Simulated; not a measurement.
# GaN (F-43m): Sb_Ga, q = +1

Wanted: the geometry of Sb_Ga at charge +1 in GaN (F-43m), and the states that it brings. We take a cell of 54 host atoms with 1 Ga taken out and 1 Sb put in.

Program: an electronic-structure code. Level of theory: plane-wave PAW DFT, r2SCAN; relaxation and single points of a defect supercell at fixed charge in a uniform background. Results are calculated unless marked as measured.

## Step 1: Set-up

The cell holds 54 atoms: 26 Ga, 27 N and 1 Sb. Its edges and angles: a = 9.542 Å, b = 9.542 Å, c = 9.542 Å, α = 60.0°, β = 60.0°, γ = 60.0°. It derives from GaN (space group F-43m). Nearest the centre at fractional (0.333, 0.667, 0.667): Sb35 at 0.00 Å, N30 at 1.95 Å, N18 at 1.95 Å, N34 at 1.95 Å, N36 at 1.95 Å, Ga33 at 3.18 Å, Ga17 at 3.18 Å, Ga29 at 3.18 Å. The cell carries charge +1.

Structure file:

```xyz
54
Lattice="0.0000 6.7473 6.7473 6.7473 0.0000 6.7473 6.7473 6.7473 0.0000" Properties=species:S:1:pos:R:3 pbc="T T T"
Ga    0.0000    0.0000    0.0000
N     1.1245    1.1245    1.1245
Ga    2.2491    2.2491    0.0000
N     3.3736    3.3736    1.1245
Ga    4.4982    4.4982    0.0000
N     5.6227    5.6227    1.1245
Ga    2.2491    0.0000    2.2491
N     3.3736    1.1245    3.3736
Ga    4.4982    2.2491    2.2491
N     5.6227    3.3736    3.3736
Ga    6.7473    4.4982    2.2491
N     7.8718    5.6227    3.3736
Ga    4.4982    0.0000    4.4982
N     5.6227    1.1245    5.6227
Ga    6.7473    2.2491    4.4982
N     7.8718    3.3736    5.6227
Ga    8.9964    4.4982    4.4982
N    10.1209    5.6227    5.6227
Ga    0.0000    2.2491    2.2491
N     1.1245    3.3736    3.3736
Ga    2.2491    4.4982    2.2491
N     3.3736    5.6227    3.3736
Ga    4.4982    6.7473    2.2491
N     5.6227    7.8718    3.3736
Ga    2.2491    2.2491    4.4982
N     3.3736    3.3736    5.6227
Ga    4.4982    4.4982    4.4982
N     5.6227    5.6227    5.6227
Ga    6.7473    6.7473    4.4982
N     7.8718    7.8718    5.6227
Ga    4.4982    2.2491    6.7473
N     5.6227    3.3736    7.8718
Ga    6.7473    4.4982    6.7473
N     7.8718    5.6227    7.8718
Sb    8.9964    6.7473    6.7473
N    10.1209    7.8718    7.8718
Ga    0.0000    4.4982    4.4982
N     1.1245    5.6227    5.6227
Ga    2.2491    6.7473    4.4982
N     3.3736    7.8718    5.6227
Ga    4.4982    8.9964    4.4982
N     5.6227   10.1209    5.6227
Ga    2.2491    4.4982    6.7473
N     3.3736    5.6227    7.8718
Ga    4.4982    6.7473    6.7473
N     5.6227    7.8718    7.8718
Ga    6.7473    8.9964    6.7473
N     7.8718   10.1209    7.8718
Ga    4.4982    4.4982    8.9964
N     5.6227    5.6227   10.1209
Ga    6.7473    6.7473    8.9964
N     7.8718    7.8718   10.1209
Ga    8.9964    8.9964    8.9964
N    10.1209   10.1209   10.1209
```

Known beforehand: the electronic dielectric constant, 6.00, and the static one, 10.56, computed on the host (DFPT, PBEsol, on the r2SCAN cell), and a cell off the functional's own equilibrium shifts the ionic part.

The cell's shortest repeat is 9.5 Å.

The total moment is held at 1 μB.

## Step 2: Geometry, r2SCAN

Each atom starts 0.05 Å or so off its site in a random direction: a symmetric start keeps its symmetry, and would miss off-centre moves and Jahn–Teller distortions. Forces are taken on a 2×2×2 shifted mesh. The cell holds 1 electron fewer than the neutral one, with a uniform background that keeps it neutral on the whole. The electron count is odd, so at least one spin is unpaired; this run locks the moment at 1 μB.

The input, qp1_M1.relax/input.yaml:

```yaml
crystal:
  lattice:
    - [0.0, 6.74729083, 6.74729083]
    - [6.74729083, 0.0, 6.74729083]
    - [6.74729083, 6.74729083, 0.0]
  atoms:
    - { symbol: Ga, position: [0.0, 0.0, 0.0] }
    - { symbol: "N", position: [0.08333333, 0.08333333, 0.08333333] }
    - { symbol: Ga, position: [0.0, 0.0, 0.33333333] }
    - { symbol: "N", position: [0.08333333, 0.08333333, 0.41666667] }
    - { symbol: Ga, position: [0.0, 0.0, 0.66666667] }
    - { symbol: "N", position: [0.08333333, 0.08333333, 0.75] }
    - { symbol: Ga, position: [0.0, 0.33333333, 0.0] }
    - { symbol: "N", position: [0.08333333, 0.41666667, 0.08333333] }
    - { symbol: Ga, position: [0.0, 0.33333333, 0.33333333] }
    - { symbol: "N", position: [0.08333333, 0.41666667, 0.41666667] }
    - { symbol: Ga, position: [0.0, 0.33333333, 0.66666667] }
    - { symbol: "N", position: [0.08333333, 0.41666667, 0.75] }
    - { symbol: Ga, position: [0.0, 0.66666667, 0.0] }
    - { symbol: "N", position: [0.08333333, 0.75, 0.08333333] }
    - { symbol: Ga, position: [0.0, 0.66666667, 0.33333333] }
    - { symbol: "N", position: [0.08333333, 0.75, 0.41666667] }
    - { symbol: Ga, position: [0.0, 0.66666667, 0.66666667] }
    - { symbol: "N", position: [0.08333333, 0.75, 0.75] }
    - { symbol: Ga, position: [0.33333333, 0.0, 0.0] }
    - { symbol: "N", position: [0.41666667, 0.08333333, 0.08333333] }
    - { symbol: Ga, position: [0.33333333, 0.0, 0.33333333] }
    - { symbol: "N", position: [0.41666667, 0.08333333, 0.41666667] }
    - { symbol: Ga, position: [0.33333333, 0.0, 0.66666667] }
    - { symbol: "N", position: [0.41666667, 0.08333333, 0.75] }
    - { symbol: Ga, position: [0.33333333, 0.33333333, 0.0] }
    - { symbol: "N", position: [0.41666667, 0.41666667, 0.08333333] }
    - { symbol: Ga, position: [0.33333333, 0.33333333, 0.33333333] }
    - { symbol: "N", position: [0.41666667, 0.41666667, 0.41666667] }
    - { symbol: Ga, position: [0.33333333, 0.33333333, 0.66666667] }
    - { symbol: "N", position: [0.41666667, 0.41666667, 0.75] }
    - { symbol: Ga, position: [0.33333333, 0.66666667, 0.0] }
    - { symbol: "N", position: [0.41666667, 0.75, 0.08333333] }
    - { symbol: Ga, position: [0.33333333, 0.66666667, 0.33333333] }
    - { symbol: "N", position: [0.41666667, 0.75, 0.41666667] }
    - { symbol: Sb, position: [0.33333333, 0.66666667, 0.66666667] }
    - { symbol: "N", position: [0.41666667, 0.75, 0.75] }
    - { symbol: Ga, position: [0.66666667, 0.0, 0.0] }
    - { symbol: "N", position: [0.75, 0.08333333, 0.08333333] }
    - { symbol: Ga, position: [0.66666667, 0.0, 0.33333333] }
    - { symbol: "N", position: [0.75, 0.08333333, 0.41666667] }
    - { symbol: Ga, position: [0.66666667, 0.0, 0.66666667] }
    - { symbol: "N", position: [0.75, 0.08333333, 0.75] }
    - { symbol: Ga, position: [0.66666667, 0.33333333, 0.0] }
    - { symbol: "N", position: [0.75, 0.41666667, 0.08333333] }
    - { symbol: Ga, position: [0.66666667, 0.33333333, 0.33333333] }
    - { symbol: "N", position: [0.75, 0.41666667, 0.41666667] }
    - { symbol: Ga, position: [0.66666667, 0.33333333, 0.66666667] }
    - { symbol: "N", position: [0.75, 0.41666667, 0.75] }
    - { symbol: Ga, position: [0.66666667, 0.66666667, 0.0] }
    - { symbol: "N", position: [0.75, 0.75, 0.08333333] }
    - { symbol: Ga, position: [0.66666667, 0.66666667, 0.33333333] }
    - { symbol: "N", position: [0.75, 0.75, 0.41666667] }
    - { symbol: Ga, position: [0.66666667, 0.66666667, 0.66666667] }
    - { symbol: "N", position: [0.75, 0.75, 0.75] }
  host:
    repeats: [3, 3, 3]
    atoms:
      - { symbol: Ga, position: [0.0, 0.0, 0.0] }
      - { symbol: "N", position: [0.25, 0.25, 0.25] }
total_charge: 1
basis:
  ecutwfc: 500
  xc_grid: 2
hamiltonian:
  xc: r2scan
  pseudopotentials: { kind: paw, paw: { folder: soft_1 } }
kpoints:
  mp_grid: { grid: [2, 2, 2], shift: [0.5, 0.5, 0.5] }
magnetization:
  spin_polarized: true
  initial_magnetization: 1
  spin_locking: { lock_magnetization: hard }
scf:
  occupations: { method: fixed }
  max_iter: 100
output:
  forces: true
  charged_corrections:
    epsilon: 6.0
    static_epsilon: 10.56
    defect_position: [0.333333, 0.666667, 0.666667]
relax:
  f_tol: 0.02
  max_steps: 80
  random_displacement: { amplitude: 0.05, seed: 3483 }
checkpoint:
  write: "../qp1_M1.relax.run"
  compress: false
  write_wavefunctions: true
  write_every: 100000
```

Launch:

```console
dft run input.yaml --threads 4 --pin off --max-ram 15073MiB --backend cpu --events-out ev --progress --plain --runs-dir out
```

Numbers of over 12 decimals in the logs are rounded to 6 here.

The log of the run:

```text
[... repeated set-up lines and file paths are left out, and long positions are rounded to six places ...]
Warning: This run holds its total moment fixed (magnetization.spin_locking.lock_magnetization: hard) and mixes its density by anderson or broyden (scf.mixing.algorithm, typed or taken by auto). [...]
Engine: dft, aarch64-unknown-linux-gnu
Pseudopotentials: kind: paw
Pseudopotential: Ga, paw, valence charge 13, recommended cutoff 500 eV (meta_gga), soft_1/Ga.paw
Pseudopotential: N, paw, valence charge 5, recommended cutoff 500 eV (meta_gga), soft_1/N.paw
Pseudopotential: Sb, paw, valence charge 15, recommended cutoff 500 eV (meta_gga), soft_1/Sb.paw
Functional definition: r2SCAN
  parameter k0 = 0.174
  parameter k1 = 0.065
  parameter a1 = 4.9479
  exchange = r2scan_x(k0 = k0, k1 = k1, a1 = a1)
  correlation = r2scan_c
Crystal: 54 atoms, lattice volume = 614.353 Å³
Basis set: ecut = 500 eV, 15593 PW (Γ), exchange–correlation on 144×144×144 points (8 copies of the dense FFT grid, shifted against one another)
Bands: 298, of which v1, the nominal top of the filled ones, is band 244 counted from 1 (243 counted from 0)
Symmetry: 1 space group operations
k-points: 4 of 8 (time reversal used)
Non-local potential: Ga, projectors of the file, l = 0: 2, l = 1: 2, l = 2: 3, l = 3: 1
Non-local potential: N, projectors of the file, l = 0: 2, l = 1: 2, l = 2: 1
Non-local potential: Sb, projectors of the file, l = 0: 2, l = 1: 2, l = 2: 2, l = 3: 1
PAW form: soft (Blöchl's): semilocal exchange-correlation on the pseudo side does not see the compensation charge
PAW frozen core: Ga, regenerated for the run's functional (the file was generated under x = pbe(κ = 0.804, μ = 0.219515), c = pbe(β = 0.066725))
PAW frozen core: N, regenerated for the run's functional (the file was generated under x = pbe(κ = 0.804, μ = 0.219515), c = pbe(β = 0.066725))
PAW frozen core: Sb, regenerated for the run's functional (the file was generated under x = pbe(κ = 0.804, μ = 0.219515), c = pbe(β = 0.066725))
PAW one-centre angular grid: Ga, 590 points (default); XC on 160 Gauss nodes
PAW one-centre angular grid: N, 302 points (default); XC on 160 Gauss nodes
PAW one-centre angular grid: Sb, 590 points (default); XC on 160 Gauss nodes
Initial density: superposition of atomic densities (chi_scale 0.1, normalization cell, long waves kept (reshape's long-wave potential 0.06 eV rms))
Starting moments: Σ|m| = 1 μB on 54 of 54 sites
Initial wavefunctions: pseudopotential atomic-orbital guess
Functional: x = r2scan, c = r2scan; τ floored in thin density (d = 2e-4 eV/Å³)
SCF iter   1: F=—  HF=-115493.100117 eV  |F-HF|=—  |Δ(HF+E_count)|=         —  Δρ=6.25e-2 (↑6.01e-2 ↓6.25e-2)  dr2=7.82e1  dr2_τ=1.99e0  dr2_m=2.91e-2  M=1.000 μB ∫|m|=1.033 μB  β_m=1.20  ethr=3.10e-3  ⟨swp⟩=5.0  Hψ=6772  notcnv=0  defer=400
preconditioner: auto → Resta (q_TF=auto, 2.625 Å⁻¹)  ε∞=4.3  [insulator: Δε(μ)=0.604 eV  Ē_g=18.320 eV  n_scr=168 (ndim 8)  ℏωp=33.1 eV  f_vac=0.000  ε∞_Penn≈4.3]
spin=Collinear: Resta preconditioning applied to the charge; magnetization (m = ρ↑ − ρ↓) channel mixes plain (no charge-response kernel on spin).
SCF iter   2: F=—  HF=-115479.240721 eV  |F-HF|=—  |Δ(HF+E_count)|=    1.39e1  Δρ=3.89e-2 (↑3.89e-2 ↓3.82e-2)  dr2=2.75e1  dr2_τ=1.07e-1  dr2_m=8.21e-3  M=1.000 μB ∫|m|=1.083 μB  β_m=1.20  ethr=3.10e-3  ⟨swp⟩=2.1  Hψ=4552  notcnv=0  defer=408  κ⁻¹=1.0e0(r=1)
SCF iter   3: F=—  HF=-115476.130658 eV  |F-HF|=—  |Δ(HF+E_count)|=    3.11e0  Δρ=1.73e-2 (↑1.69e-2 ↓1.73e-2)  dr2=4.07e0  dr2_τ=2.40e-2  dr2_m=1.88e-3  M=1.000 μB ∫|m|=1.183 μB  β_m=1.20  ethr=3.10e-3  ⟨swp⟩=3.0  Hψ=4252  notcnv=0  defer=410  κ⁻¹=7.0e-2(r=2)
SCF iter   4: F=—  HF=-115475.908201 eV  |F-HF|=—  |Δ(HF+E_count)|=   2.22e-1  Δρ=9.57e-3 (↑9.57e-3 ↓9.32e-3)  dr2=1.26e0  dr2_τ=1.18e-2  dr2_m=5.31e-4  M=1.000 μB ∫|m|=1.151 μB  β_m=1.20  ethr=8.36e-4  ⟨swp⟩=2.1  Hψ=2633  notcnv=0  defer=419  κ⁻¹=9.9e-3(r=3)
SCF iter   5: F=—  HF=-115475.817122 eV  |F-HF|=—  |Δ(HF+E_count)|=   9.11e-2  Δρ=2.59e-3 (↑2.59e-3 ↓2.20e-3)  dr2=7.64e-2  dr2_τ=5.11e-4  dr2_m=5.87e-4  M=1.000 μB ∫|m|=1.103 μB  β_m=1.20  ethr=2.59e-4  ⟨swp⟩=2.0  Hψ=3783  notcnv=0  defer=420  κ⁻¹=3.2e-4(r=4)
SCF iter   6: F=—  HF=-115475.853434 eV  |F-HF|=—  |Δ(HF+E_count)|=   3.63e-2  Δρ=1.91e-3 (↑1.56e-3 ↓1.91e-3)  dr2=3.20e-2  dr2_τ=1.78e-4  dr2_m=3.01e-4  M=1.000 μB ∫|m|=1.122 μB  β_m=1.20  ethr=1.57e-5  ⟨swp⟩=3.1  Hψ=3464  notcnv=0  defer=420  κ⁻¹=2.2e-4(r=5)
SCF iter   7: F=—  HF=-115475.873002 eV  |F-HF|=—  |Δ(HF+E_count)|=   1.96e-2  Δρ=8.63e-4 (↑8.63e-4 ↓7.57e-4)  dr2=8.61e-3  dr2_τ=4.80e-5  dr2_m=4.49e-5  M=1.000 μB ∫|m|=1.123 μB  β_m=1.20  ethr=6.56e-6  ⟨swp⟩=2.8  Hψ=3460  notcnv=0  defer=420  κ⁻¹=8.1e-5(r=6)
SCF iter   8: F=—  HF=-115475.874880 eV  |F-HF|=—  |Δ(HF+E_count)|=   1.88e-3  Δρ=1.56e-4 (↑1.56e-4 ↓1.45e-4)  dr2=3.12e-4  dr2_τ=5.32e-6  dr2_m=1.80e-5  M=1.000 μB ∫|m|=1.114 μB  β_m=1.20  ethr=1.77e-6  ⟨swp⟩=2.0  Hψ=4308  notcnv=0  defer=420  κ⁻¹=1.1e-5(r=7)
SCF iter   9: F=—  HF=-115475.875081 eV  |F-HF|=—  |Δ(HF+E_count)|=   2.00e-4  Δρ=1.04e-4 (↑9.87e-5 ↓1.04e-4)  dr2=1.18e-4  dr2_τ=1.15e-6  dr2_m=9.62e-7  M=1.000 μB ∫|m|=1.116 μB  β_m=1.20  ethr=6.40e-8  ⟨swp⟩=2.0  Hψ=3937  notcnv=0  defer=420  κ⁻¹=1.3e-6(r=8)
[...]
relax step   3: F+E_penalty+E_count = -115478.10201312 eV  Δ(F+E_penalty+E_count) = -4.252e-1 eV  max|allowed force component| = 7.888e-2 eV/Å  Δτ_max = 0.0651 Å  (8 SCF iters, dr2 threshold 6.53e-5 eV, accepted)
[...]
relax step   4: F+E_penalty+E_count = -115478.10495327 eV  Δ(F+E_penalty+E_count) = -2.940e-3 eV  max|allowed force component| = 4.458e-3 eV/Å  Δτ_max = 0.0201 Å  (10 SCF iters, accepted)
NSCF: frozen V_eff on 4 k-points
the band table was solved once a step of the walk had ended and its energy, with any forces and stress, was formed, with the checks that follow a solve (9418 applications of the Hamiltonian). They found nothing against the state; [...]
iter 1 solved again at ethr=4.07e-12 eV; its pass at ethr=3.10e-3 eV (dr2=1.98e-8 eV) is discarded
SCF iter   1: F=—  HF=-115478.104953 eV  |F-HF|=—  |Δ(HF+E_count)|=         —  Δρ=1.21e-6 (↑1.10e-6 ↓1.21e-6)  dr2=1.98e-8  dr2_τ=1.57e-10  dr2_m=2.15e-10  M=1.000 μB ∫|m|=1.155 μB  β_m=1.20  ethr=4.07e-12  ⟨swp⟩=1.9  Hψ=8249  notcnv=0
SCF iter   2: F=-115478.104953 eV  HF=-115478.104953 eV  |F-HF|=8.93e-9  |Δ(HF+E_count)|=   8.51e-9  Δρ=8.90e-7 (↑8.57e-7 ↓8.90e-7)  dr2=1.23e-8  dr2_τ=8.07e-11  dr2_m=1.64e-11  M=1.000 μB ∫|m|=1.155 μB  ethr=4.07e-12  ⟨swp⟩=3.0  Hψ=5476  notcnv=0
SCF 5 converged in 2 iterations: F = -115478.104953 eV  dr2 = 1.23e-8
NSCF: frozen V_eff on 4 k-points
the band table was solved once a step of the walk had ended and its energy, with any forces and stress, was formed, with the checks that follow a solve (7169 applications of the Hamiltonian). They found nothing against the state; [...]
SCF converged after 2 iterations
Stability not checked: this state was not tested for a lower state beside it, because the mixer in use, unlike msr1, does not test its closes by its own steps (another_mixer; see scf.mixing.algorithm and scf.lower_state_search)
Magnetization: 1.0000 μB (244.0000 up, 243.0000 down)
Absolute magnetization: 1.1331 μB (∫|ρ↑−ρ↓|, with the PAW one-centre terms)
Spin contamination: 0.0045 ħ² per cell (⟨S²⟩ above its minimum at these occupations)
Per-site moments (μB) at R_I (Å): [(8.215967453968418e-6, 0.802019), (0.0012607, 0.801322), (8.317787740043395e-6, 0.801989), [... 51 left out ...]
Free energy (F): -115478.104953 eV
Harris-Foulkes:  -115478.104953 eV  (|F-HF|=8.93e-9)
Internal energy: -115478.104953 eV  (E = F + TS)
E sigma→0 (E₀):  -115478.104953 eV
Fermi energy:    12.127752 (↑ 12.127752, ↓ 9.635414) eV
--- Per-component energies (eV) ---
  E_band       = -430.163371
  E_kinetic    = 6543.141920
  E_local      = -38041.946300  (includes V_loc(G=0)·N_el)
  E_nonlocal   = -952.008334
  E_hartree    = 23884.562380
  E_xc         = -3156.642580
  E_vxc        = -3811.819283  (∫ρ·V_xc dr)
  E_paw        = -60373.484596  (= ΣΔE_a)
  E_vpaw       = -12145.052195  (= ΣTr[D̂ρ^β])
  E_aug_tail   = 0.000516  (compensation charges beyond the density's cutoff)
  E_vtau       = 208.395552  (kinetic-family band-sum trace: ∫τ·v_τ [+ j·A + Jᵃ·Aᵃ] dr)
  E_ewald      = -43364.456067
  E_core_change = -17.271892  (= ΣΔE_core)
  E_smearing   = -0.000000  (= −TS)
  E_closure    = 0.000000  (closes the sum)
  E_deformation_potential = 18.333498  (in the stress; not in F)
  Σ components = -115478.104953   (vs F -115478.104953, Δ=0.00e0)
--- Forces (eV/Å), atoms counted from 1 ---
  atom   1  Ga     0.00128932     0.00158094     0.00048731
  atom   2  N      0.00018971     0.00010823     0.00133886
  [... 14 atoms left out ...]
  atom  17  Ga     0.00170320     0.00081607    -0.00020114
  atom  18  N     -0.00080467    -0.00450832    -0.00151689
  [... 6 atoms left out ...]
  atom  25  Ga     0.00298995    -0.00113346     0.00048509
  [... 3 atoms left out ...]
  atom  29  Ga     0.00085436    -0.00080788     0.00126244
  atom  30  N      0.00313107    -0.00253228     0.00420261
  [... 2 atoms left out ...]
  atom  33  Ga    -0.00170251     0.00172405     0.00040840
  atom  34  N      0.00047695     0.00142371    -0.00144132
  atom  35  Sb    -0.00341251     0.00064376    -0.00173434
  atom  36  N     -0.00007264     0.00367403     0.00346333
  [... 10 atoms left out ...]
  atom  47  Ga    -0.00215324    -0.00298217     0.00177698
  [... 7 atoms left out ...]
  max |Σ_I F_I| component: 3.53e-3 eV/Å
--- Charged-cell corrections in eV (Makov–Payne, q = +1.000 e, ε = 10.560) ---
  F (periodic)     = -115478.104953  (uncorrected; the corrections below are reported, never added to it)
  E_corr1          = +0.231646  (monopole, q²α_M/2εL)
  F Makov-Payne    = -115477.873307  (F + E_corr1; no measured alignment; for a localised charge, not one spread in a band: unchecked)
  no potential alignment in this run, which stands beside a crystal: run the host's input off dft write-host-input, and read the two finished runs by dft place-levels (neither reads a slab, a wire or a sheet, whose cell leaves a vacuum)
--- Band table (eV; the first three rows and the last of 8) ---
  k-point 0 ↑: bands = ["-19.9083", "-19.9074", "-19.9066", "-19.8350", [... 290 left out ...] "19.0484", "19.2706", "19.7668", "19.8500"]
  k-point 1 ↑: bands = ["-19.9083", "-19.9074", "-19.9066", "-19.8350", [... 290 left out ...] "18.7719", "19.1235", "19.4174", "19.6107"]
  [... further k-points left out ...]
--- Relaxed structure (4 steps of the walk, 4 accepted, 0 SCFs on fresh bases) ---
  F+E_penalty+E_count = -115478.10495327 eV   max|allowed force component| = 4.458e-3 eV/Å
  atoms:
    - { symbol: Ga, position: [-0.000179, 0.000519, 0.000169] }
    - { symbol: N, position: [0.083828, 0.083271, 0.082968] }
    [... 14 atoms left out ...]
    - { symbol: Ga, position: [-0.003542, 0.665315, 0.664979] }
    - { symbol: N, position: [0.067962, 0.755183, 0.754828] }
    [... 6 atoms left out ...]
    - { symbol: Ga, position: [0.332324, 0.329190, 0.006397] }
    [... 3 atoms left out ...]
    - { symbol: Ga, position: [0.332278, 0.329203, 0.665034] }
    - { symbol: N, position: [0.422325, 0.399830, 0.755268] }
    [... 2 atoms left out ...]
    - { symbol: Ga, position: [0.332232, 0.665362, 0.329008] }
    - { symbol: N, position: [0.422167, 0.755499, 0.399954] }
    - { symbol: Sb, position: [0.334331, 0.666542, 0.666534] }
    - { symbol: N, position: [0.422689, 0.756053, 0.755642] }
    [... 10 atoms left out ...]
    - { symbol: Ga, position: [0.673559, 0.329182, 0.665162] }
    [... 7 atoms left out ...]
```

Wall time 9.4 min (4 threads of Arm Neoverse V2, shared host); peak memory 6.1 GiB; 36 min of CPU time.

The steps of the relaxation:

```csv
step,energy less that of the first step (eV),largest force component (eV/Å)
1,0.0000,2.2726
2,-1.8013,1.0221
3,-2.2265,0.0789
4,-2.2294,0.0045
```

The atoms that moved most (Å, from the sites as typed, ahead of the random displacement, the mean shift of all atoms taken out):

```csv
atom,dx,dy,dz,length
N36,0.081,0.078,0.079,0.138
N30,-0.076,0.073,-0.078,0.131
N34,-0.074,-0.076,0.072,0.128
N18,0.069,-0.071,-0.071,0.122
Ga23,0.038,-0.018,0.037,0.056
Ga31,0.038,0.037,-0.017,0.056
Ga29,-0.037,-0.018,-0.037,0.056
Ga53,-0.017,0.037,0.037,0.055
```

The largest force component ends at 0.0045 eV/Å, within the tolerance of 0.02 eV/Å. The energy fell by 2.23 eV, counted from the randomly displaced start.

Neighbours of Sb35 at the end:

```csv
atom,distance (Å)
N18,2.075
N34,2.077
N30,2.078
N36,2.080
Ga53,3.227
Ga47,3.228
Ga51,3.229
Ga31,3.230
Ga25,3.231
Ga23,3.231
Ga13,3.233
Ga21,3.233
Ga5,3.234
Ga29,3.236
Ga33,3.236
Ga17,3.237
```

(Part 1 of 2 ends here.)

[Logs are printed without paths, hosts, clocks, repeated set-up lines and the standing remarks that a program may print on its own settings, such as how far it seeks lower states.]

[Hosts, paths, dates, database ids (printed as entryN), source tags and the programs' standing remarks are cut or masked in the printed files.]

[A defect's name tells the site on which it was built; relaxed atoms can leave that site.]

[For some hosts the program warned that the k-mesh of the response run may be too coarse for force constants and the static dielectric constant; such warnings are not shown here.]
